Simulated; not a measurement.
# KLaMgWO6 (F-43m): G0W0 under other settings

Aim: change settings of a G0W0 run on KLaMgWO6 (F-43m) and see what moves.

Calculated with an electronic-structure code; G0W0 on PBE, plane waves, PAW; PAW set soft_1.

## 1. The starting structure

It takes space group F-43m (No. 216, cubic). Conventional cell: a = 7.993 Å, b = 7.993 Å, c = 7.993 Å, α = 90.00°, β = 90.00°, γ = 90.00°. Nearest to K lie 12 O at 2.83 Å. Nearest to La lie 12 O at 2.83 Å. Nearest to Mg lie 6 O at 2.06 Å. Nearest to W lie 6 O at 1.94 Å. O has 1 W at 1.94 Å and 1 Mg at 2.06 Å and 2 La at 2.83 Å and 2 K at 2.83 Å nearest. Farther neighbours and most contacts between anions are not listed.

The cell and positions are those that the Materials Project relaxed with its own functionals (PBE, PBE+U or r2SCAN), kept fixed. Spin-orbit coupling is left out unless a step names it.

## 2. The base run: 2×2×2 mesh, 325 empty bands, screening to 108 eV, PAW set soft_1 files

Now the one-shot GW correction: screening in the RPA, then the self-energy of the levels asked for. This step takes PAW set soft_1 files.

The input, input.yaml:

```yaml
crystal:
  lattice:
    - [0.0, 3.99643456, 3.99643456]
    - [3.99643456, 0.0, 3.99643456]
    - [3.99643456, 3.99643456, 0.0]
  atoms:
    - { symbol: K, position: [0.75, 0.75, 0.75] }
    - { symbol: La, position: [0.25, 0.25, 0.25] }
    - { symbol: Mg, position: [0.0, 0.0, 0.0] }
    - { symbol: W, position: [0.5, 0.5, 0.5] }
    - { symbol: O, position: [0.74286857, 0.25713143, 0.25713143] }
    - { symbol: O, position: [0.25713143, 0.74286857, 0.74286857] }
    - { symbol: O, position: [0.74286857, 0.74286857, 0.25713143] }
    - { symbol: O, position: [0.25713143, 0.25713143, 0.74286857] }
    - { symbol: O, position: [0.25713143, 0.74286857, 0.25713143] }
    - { symbol: O, position: [0.74286857, 0.25713143, 0.74286857] }
kpoints:
  mp_grid: { grid: [2, 2, 2] }
hamiltonian:
  xc: pbe
  pseudopotentials: { kind: paw, paw: { folder: soft_1 } }
scf:
  occupations: { method: fixed }
gw:
  n_empty_bands: 325
  ecut_chi: 108
  qp_bands: [v3, c3]
  qp_kpoints: band_edges
  screening: { model: contour_deformation }
```

Launch:

```console
dft run input.yaml --threads 2 --pin off --max-ram 92160MiB --backend cuda --events-out ev --progress --plain --runs-dir out --devices 1 --max-vram 13GiB
```

Numbers of over 12 decimals in the logs are rounded to 6 here.

The program printed:

```text
GPUs: using 1 of 1 available (devices: 1).
Engine: dft, x86_64-unknown-linux-gnu
Pseudopotentials: kind: paw
Pseudopotential: K, paw, valence charge 9, recommended cutoff 420 eV (normal), soft_1/K.paw
Pseudopotential: La, paw, valence charge 11, recommended cutoff 420 eV (normal), soft_1/La.paw
Pseudopotential: Mg, paw, valence charge 10, recommended cutoff 420 eV (normal), soft_1/Mg.paw
Pseudopotential: W, paw, valence charge 14, recommended cutoff 420 eV (normal), soft_1/W.paw
Pseudopotential: O, paw, valence charge 6, recommended cutoff 420 eV (normal), soft_1/O.paw
Functional definition: PBE
  parameter kappa = 0.804
  parameter beta = 0.066725
  exchange = pbe_x(kappa = kappa, mu = beta*pi^2/3)
  correlation = pbe_c(beta = beta)
device memory: the entry about to start is reckoned to put 1.9 GiB on a device that reports 51.8 GiB free (of which the cap on the GPU budget leaves the run 13.0 GiB)
GPU FFT provider: cuFFT
GPU libraries: cuBLAS 13.8.2, cuFFT 12.4.0, cuSOLVER 12.3.4
Crystal: 10 atoms, lattice volume = 127.658 Å³
Basis set: ecut = 420 eV, 2445 PW (Γ)
Bands: 50, of which v1, the nominal top of the filled ones, is band 40 counted from 1 (39 counted from 0)
Symmetry: 24 space group operations
Space group: F-43m (ITA 216), of the structure as read, at distance tolerance 5.0e-5 Å
k-points: 3 of 8
Non-local potential: K, projectors of the file, l = 0: 3, l = 1: 2, l = 2: 2
Non-local potential: La, projectors of the file, l = 0: 3, l = 1: 2, l = 2: 2, l = 3: 3
Non-local potential: Mg, projectors of the file, l = 0: 3, l = 1: 2, l = 2: 1
Non-local potential: W, projectors of the file, l = 0: 3, l = 1: 2, l = 2: 2, l = 3: 1
Non-local potential: O, projectors of the file, l = 0: 2, l = 1: 2, l = 2: 1
PAW form: soft (Blöchl's): semilocal exchange-correlation on the pseudo side does not see the compensation charge
PAW one-centre angular grid: K, 110 points (default); XC on 64 Gauss nodes
PAW one-centre angular grid: La, 590 points (default); XC on 64 Gauss nodes
PAW one-centre angular grid: Mg, 110 points (default); XC on 64 Gauss nodes
PAW one-centre angular grid: W, 590 points (default); XC on 64 Gauss nodes
PAW one-centre angular grid: O, 110 points (default); XC on 64 Gauss nodes
Initial density: superposition of atomic densities (chi_scale 0.1, normalization cell, long waves kept (reshape's long-wave potential 0.01 eV rms))
Initial wavefunctions: pseudopotential atomic-orbital guess
GPU buffer pool allocated for 64000 grid points (all kernels)
GPU transforms: local potential and band sums: pruned to the plane-wave sphere, on 40×40×40
Functional: x = pbe(κ = 0.804, μ = 0.219515), c = pbe(β = 0.066725)
[...]
E sigma→0 (E₀):  -23513.289404 eV
Fermi energy:    9.154347 eV
--- Per-component energies (eV) ---
  E_band       = -587.204419
  E_kinetic    = 1938.172863
  E_local      = -5241.638207  (includes V_loc(G=0)·N_el)
  E_nonlocal   = 583.915777
  E_hartree    = 1912.113459
  E_xc         = -1003.119717
  E_vxc        = -1125.307620  (∫ρ·V_xc dr)
  E_paw        = -16052.727588  (= ΣΔE_a)
  E_vpaw       = -566.581951  (= ΣTr[D̂ρ^β])
  E_aug_tail   = 0.004776  (compensation charges beyond the density's cutoff)
  E_ewald      = -5650.010765
  E_smearing   = -0.000000  (= −TS)
  E_closure    = -0.000000  (closes the sum)
  Σ components = -23513.289404   (vs F -23513.289404, Δ=0.00e0)
--- Band table (eV) ---
  k-point 0: bands = [... 36 lower, 8.6589, 9.1543, 9.1543, 9.1543, 11.8701, 11.8701, 11.8701, 12.3756, ... 6 higher]
  k-point 1: bands = [... 36 lower, 8.3431, 8.5787, 8.5787, 8.8337, 12.0557, 12.1470, 12.1470, 12.3580, ... 6 higher]
  k-point 2: bands = [... 36 lower, 7.8131, 8.3844, 8.3844, 9.1113, 11.6426, 12.2982, 12.3066, 12.3066, ... 6 higher]
--- G₀W₀: contour deformation, 6 samples at zero and on the imaginary axis and 1 off it, 8 q-points, 325 empty bands' worth ---
  eigenvalues of the whole cell's RPA ε∞ on this k-mesh (on a slab, of 1 + 4πα/V) = 5.4808, 5.4808, 5.4808; static W/v taken at q = 0 is 0.182455
  gw.qp_kpoints: band_edges: 3 of 3 stored k-points solved, in 1 pass; an edge of the gap read off the rows below is read off those points alone
  `?` marks the rows in doubt; gw_qp.tsv's column doubts and the gw_qp event give each row's grounds
    ik  band        ε_KS         Σx   Σc(E_QP)       V_xc       Z   E_QP_lin       E_QP  E_QP is
     0    38      9.1543   -26.1128     4.8263   -20.9275  0.7224     8.7927     8.7952  root
     0    39      9.1543   -26.1128     4.8263   -20.9275  0.7224     8.7927     8.7952  root
     0    40      9.1543   -26.1128     4.8263   -20.9275  0.7224     8.7927     8.7952  root
     0    41     11.8701   -14.6941    -4.7154   -20.5999  0.7644    13.0882    13.0606  root
     0    42     11.8701   -14.6941    -4.7154   -20.5999  0.7644    13.0882    13.0606  root
     0    43     11.8701   -14.6941    -4.7154   -20.5999  0.7644    13.0882    13.0606  root
     1    38      8.5787   -25.7171     4.8607   -20.4152  0.7219     8.1331     8.1375  root
     1    39      8.5787   -25.7171     4.8607   -20.4152  0.7219     8.1331     8.1375  root
     1    40      8.8337   -25.8364     5.0273   -20.3717  0.7169     8.3920     8.3964  root
     1    41     12.0557   -17.7900    -7.4258   -27.5607  0.7095    14.7102    14.4006  root ?
     1    42     12.1470   -17.5223    -7.5214   -27.3973  0.7094    14.8049    14.5007  root ?
     1    43     12.1470   -17.5223    -7.5214   -27.3973  0.7094    14.8049    14.5007  root ?
     2    38      8.3844   -25.9260     4.9332   -20.5171  0.7223     7.9034     7.9087  root
     2    39      8.3844   -25.9260     4.9332   -20.5171  0.7223     7.9034     7.9087  root
     2    40      9.1113   -25.9242     4.8206   -20.7169  0.7233     8.7215     8.7246  root
     2    41     11.6426   -15.2165    -5.6290   -22.4503  0.7534    13.3137    13.2474  root
     2    42     12.2982   -20.3054   -10.9252   -34.3534  0.6546    16.2205    15.4211  root ?
     2    43     12.3066   -20.3482   -10.5981   -34.0407  0.6581    16.1515    15.4010  root ?
[key lines of the parts left out:]
SCF converged after 10 iterations
Free energy (F): -23513.289404 eV
```

It took 10 s on 1 × NVIDIA H100 80GB HBM3 (shared by 6 runs) with 2 threads of AMD EPYC 7R13 (Zen 3), shared host; peak memory 1.2 GiB; 7.7 s of CPU time.

Reading the cycles: dr2 is the Hartree energy of the density residual (eV), the measure of convergence; HF is the Harris–Foulkes estimate of the energy, which meets the free energy F at convergence.

This step gave:

* bands summed: 365
* RPA ε∞ on this mesh (eigenvalues): 5.481, 5.481, 5.481
* plane waves in the screening matrix: 331
* q-points in the mesh: 8
* G0W0 gap on the mesh: 4.265 eV
* k of the valence top: 0, 0, 0
* k of the conduction bottom: 0, 0, 0
* starting gap on the mesh: 2.488 eV
* Z at the valence top: 0.7224
* Z at the conduction bottom: 0.7644
* least direct G0W0 gap on the computed points: 4.265 eV

The gap on the mesh goes from 2.49 eV to 4.27 eV, a correction of +1.78 eV, though a band edge has moved to another state.

## 3. Variant: coarser q mesh

Changes to input.yaml since step 2:

```diff
@@ -24,4 +24,4 @@
 gw:
-  n_empty_bands: 325
-  ecut_chi: 108
+  n_empty_bands: 289
+  ecut_chi: 100
   qp_bands: [v3, c3]
@@ -29 +29,2 @@
   screening: { model: contour_deformation }
+  q_mesh: [1, 1, 1]
```

The program printed:

```text
GPUs: using 1 of 1 available (devices: 1).
[...]
GPU FFT provider: cuFFT
GPU libraries: cuBLAS 13.8.2, cuFFT 12.4.0, cuSOLVER 12.3.4
Crystal: 10 atoms, lattice volume = 127.658 Å³
Basis set: ecut = 420 eV, 2445 PW (Γ)
Bands: 50, of which v1, the nominal top of the filled ones, is band 40 counted from 1 (39 counted from 0)
[... 1 set-up line as in the run before ...]
[...]
k-points: 3 of 8
[...]
GPU buffer pool allocated for 64000 grid points (all kernels)
[...]
SCF iter   1: F=—  HF=-23517.504607 eV  |F-HF|=—  |Δ(HF+E_count)|=         —  Δρ=8.32e-2  dr2=1.74e1  ethr=3.10e-3  ⟨swp⟩=4.0  Hψ=520  notcnv=0  defer=9
[...]
SCF iter  10: F=-23513.289404 eV  HF=-23513.289404 eV  |F-HF|=7.15e-9  |Δ(HF+E_count)|=   3.62e-8  Δρ=3.05e-6  dr2=1.83e-8  ethr=1.25e-10  ⟨swp⟩=9.0  Hψ=562  notcnv=0
SCF 1 converged in 10 iterations: F = -23513.289404 eV  dr2 = 1.83e-8
[...]
NSCF: frozen V_eff on 3 k-points
[...]
G₀W₀ screening: q 1/1
[... further progress lines ...]
[...]
SCF converged after 10 iterations
Free energy (F): -23513.289404 eV
[...]
Internal energy: -23513.289404 eV  (E = F + TS)
E sigma→0 (E₀):  -23513.289404 eV
Fermi energy:    9.154347 eV
[...]
--- Band table (eV) ---
  k-point 0: bands = [... 36 lower, 8.6589, 9.1543, 9.1543, 9.1543, 11.8701, 11.8701, 11.8701, 12.3756, ... 6 higher]
  k-point 1: bands = [... 36 lower, 8.3431, 8.5787, 8.5787, 8.8337, 12.0557, 12.1470, 12.1470, 12.3580, ... 6 higher]
  k-point 2: bands = [... 36 lower, 7.8131, 8.3844, 8.3844, 9.1113, 11.6426, 12.2982, 12.3066, 12.3066, ... 6 higher]
[...]
bands read: the sum over 329 bands ends inside a degenerate multiplet in 1 slot, whose members it reads at an even weight; the widest, k=0: bands 329 to 331 (counted from 1) at 1/3 each
[...]
0    38      9.1543   -27.3749     5.9463   -20.9275  0.7012     8.6465     8.6532  root
     0    39      9.1543   -27.3749     5.9463   -20.9275  0.7012     8.6465     8.6532  root
     0    40      9.1543   -27.3749     5.9463   -20.9275  0.7012     8.6465     8.6532  root
     0    41     11.8701   -14.1063    -5.3340   -20.5999  0.7452    13.0633    13.0297  root
     0    42     11.8701   -14.1063    -5.3340   -20.5999  0.7452    13.0633    13.0297  root
     0    43     11.8701   -14.1063    -5.3340   -20.5999  0.7452    13.0633    13.0297  root
     1    38      8.5787   -26.4079     5.5366   -20.4152  0.7080     8.1171     8.1226  root
     1    39      8.5787   -26.4079     5.5366   -20.4152  0.7080     8.1171     8.1226  root
     1    40      8.8337   -26.5858     5.7705   -20.3717  0.7019     8.3849     8.3902  root
     1    41     12.0557   -17.3590    -7.8488   -27.5607  0.7077    14.7734    14.4085  root ?
     1    42     12.1470   -17.1967    -7.8676   -27.3973  0.7064    14.8408    14.4799  root ?
     1    43     12.1470   -17.1967    -7.8676   -27.3973  0.7064    14.8408    14.4799  root ?
     2    38      8.3844   -26.5333     5.5743   -20.5171  0.7082     7.9373     7.9426  root
     2    39      8.3844   -26.5333     5.5743   -20.5171  0.7082     7.9373     7.9426  root
     2    40      9.1113   -26.6709     5.5666   -20.7169  0.7072     8.7200     8.7238  root
     2    41     11.6426   -14.5273    -6.3234   -22.4503  0.7380    13.3238    13.2422  root
     2    42     12.2982   -20.1972   -10.8918   -34.3534  0.6640    16.4019    15.5626  root ?
     2    43     12.3066   -20.2377   -10.5819   -34.0407  0.6668    16.3096    15.5277  root ?
```

It took 4.9 s on 1 × NVIDIA H100 80GB HBM3 (shared by 6 runs) with 2 threads; peak memory 1.1 GiB.

Against the base:

```csv
setting,base,variant
empty bands,325,289
screening cutoff (eV),108,100
q mesh,-,"[1, 1, 1]"
```

```csv
quantity,variant,base
starting gap on the mesh,2.488,2.488
G0W0 gap on the mesh,4.306,4.265
least direct G0W0 gap on the computed points,4.376,4.265
Z at the valence top,0.707,0.722
Z at the conduction bottom,0.745,0.764
```

## 4. Variant: plasmon pole at a typed frequency

Changes to input.yaml since step 3:

```diff
@@ -28,3 +28,3 @@
   qp_kpoints: band_edges
-  screening: { model: contour_deformation }
-  q_mesh: [1, 1, 1]
+  screening: { model: godby_needs }
+  plasmon_pole_fit_frequency: 10
```

The program printed:

```text
GPUs: using 1 of 1 available (devices: 1).
[...]
GPU FFT provider: cuFFT
GPU libraries: cuBLAS 13.8.2, cuFFT 12.4.0, cuSOLVER 12.3.4
Crystal: 10 atoms, lattice volume = 127.658 Å³
Basis set: ecut = 420 eV, 2445 PW (Γ)
Bands: 50, of which v1, the nominal top of the filled ones, is band 40 counted from 1 (39 counted from 0)
[... 1 set-up line as in the run before ...]
[...]
k-points: 3 of 8
[...]
GPU buffer pool allocated for 64000 grid points (all kernels)
[...]
SCF iter   1: F=—  HF=-23517.504607 eV  |F-HF|=—  |Δ(HF+E_count)|=         —  Δρ=8.32e-2  dr2=1.74e1  ethr=3.10e-3  ⟨swp⟩=4.0  Hψ=520  notcnv=0  defer=9
[...]
SCF iter  10: F=-23513.289404 eV  HF=-23513.289404 eV  |F-HF|=7.15e-9  |Δ(HF+E_count)|=   3.62e-8  Δρ=3.05e-6  dr2=1.83e-8  ethr=1.25e-10  ⟨swp⟩=9.0  Hψ=562  notcnv=0
SCF 1 converged in 10 iterations: F = -23513.289404 eV  dr2 = 1.83e-8
[...]
G₀W₀ screening: q 1/3
[... further progress lines ...]
[...]
SCF converged after 10 iterations
Free energy (F): -23513.289404 eV
[...]
Internal energy: -23513.289404 eV  (E = F + TS)
E sigma→0 (E₀):  -23513.289404 eV
Fermi energy:    9.154347 eV
[...]
--- Band table (eV) ---
  k-point 0: bands = [... 36 lower, 8.6589, 9.1543, 9.1543, 9.1543, 11.8701, 11.8701, 11.8701, 12.3756, ... 6 higher]
  k-point 1: bands = [... 36 lower, 8.3431, 8.5787, 8.5787, 8.8337, 12.0557, 12.1470, 12.1470, 12.3580, ... 6 higher]
  k-point 2: bands = [... 36 lower, 7.8131, 8.3844, 8.3844, 9.1113, 11.6426, 12.2982, 12.3066, 12.3066, ... 6 higher]
--- G₀W₀: ω_p = 10.0000 eV, 8 q-points, 289 empty bands' worth ---
[...]
GN-PPA: 223218/649637 pairs with Re ω̃² < 0 across q-mesh
[...]
0    38      9.1543   -26.1128     5.0033   -20.9275  0.7301     8.9720     8.9723  root
     0    39      9.1543   -26.1128     5.0033   -20.9275  0.7301     8.9720     8.9723  root
     0    40      9.1543   -26.1128     5.0033   -20.9275  0.7301     8.9720     8.9723  root
     0    41     11.8701   -14.6941    -4.5414   -20.5999  0.7674    13.2515    13.2345  root
     0    42     11.8701   -14.6941    -4.5414   -20.5999  0.7674    13.2515    13.2345  root
     0    43     11.8701   -14.6941    -4.5414   -20.5999  0.7674    13.2515    13.2345  root
     1    38      8.5787   -25.7171     5.0313   -20.4152  0.7328     8.3074     8.3081  root
     1    39      8.5787   -25.7171     5.0313   -20.4152  0.7328     8.3074     8.3081  root
     1    40      8.8337   -25.8364     5.1968   -20.3717  0.7283     8.5651     8.5659  root
     1    41     12.0557   -17.7900    -7.0386   -27.5607  0.7304    14.9111    14.7878  root ?
     1    42     12.1470   -17.5223    -7.1429   -27.3973  0.7312    15.0063    14.8792  root ?
     1    43     12.1470   -17.5223    -7.1429   -27.3973  0.7312    15.0063    14.8792  root ?
     2    38      8.3844   -25.9260     5.1032   -20.5171  0.7337     8.0777     8.0787  root
     2    39      8.3844   -25.9260     5.1032   -20.5171  0.7337     8.0777     8.0787  root
     2    40      9.1113   -25.9242     4.9985   -20.7169  0.7312     8.9020     8.9025  root
     2    41     11.6426   -15.2165    -5.4398   -22.4503  0.7598    13.4722    13.4366  root
     2    42     12.2982   -20.3054   -10.1983   -34.3534  0.6956    16.5591    16.1479  root ?
     2    43     12.3066   -20.3482    -9.9015   -34.0407  0.6975    16.4765    16.0975  root ?
```

The job ended after 6.3 s (1 × NVIDIA H100 80GB HBM3 (shared by 6 runs) with 2 threads; peak memory 1.2 GiB; 7.1 s of CPU time).

The G0W0 gap on the mesh is 4.262 eV.

Against the base:

```csv
setting,base,variant
empty bands,325,289
screening cutoff (eV),108,100
frequency model,contour deformation,plasmon pole
plasmon pole fit frequency,-,10
```

```csv
quantity,variant,base
starting gap on the mesh,2.488,2.488
G0W0 gap on the mesh,4.262,4.265
least direct G0W0 gap on the computed points,4.262,4.265
Z at the valence top,0.730,0.722
Z at the conduction bottom,0.767,0.764
```

## 5. Summary of results

```
base                              : 4.27 eV, 10 s
coarser q mesh                    : 4.31 eV, 4.9 s
plasmon pole at a typed frequency : 4.26 eV, 6.3 s
```

In words: Coarser q mesh: the gap moves by +0.04 eV and the time by a factor of 0.49; such settings are too crude to quote. The variant differs from the base in empty bands, screening cutoff and q mesh together, so the change can't be laid to one of them. Plasmon pole at a typed frequency: the gap moves by −0.003 eV. The variant differs from the base in empty bands, screening cutoff, frequency model and plasmon pole fit frequency together, so the change can't be laid to one of them. All runs here use a coarse mesh and modest cutoffs; they test settings and are not final values. The 2×2×2 mesh is coarse for this cell (its supercell is 11 Å along the shortest edge). The RPA ε∞ on it, from the PBE start, is 5.48; such meshes misread the long-range screening, most where the gap is narrow. Empty 4f levels lie among the conduction bands. Their place in the start is unsure; it enters the screening, and the edge itself where they lie low. The many-body steps are scalar-relativistic: spin-orbit coupling is not in them.

[Paths, hosts, dates, memory and timing lines, banners, echoed tables and standing remarks are left out of the program output.]

[Logs are printed without paths, hosts, clocks, repeated set-up lines and the standing remarks that a program may print on its own settings, such as how far it seeks lower states.]

[Runs of the session that timed out or met a known fault of the program may be left out.]

[Cells called generated may have been cut or substituted from an entry of the Crystallography Open Database or the Materials Project.]

[Hosts, paths, dates, database ids (printed as entryN), source tags and the programs' standing remarks are cut or masked in the printed files.]
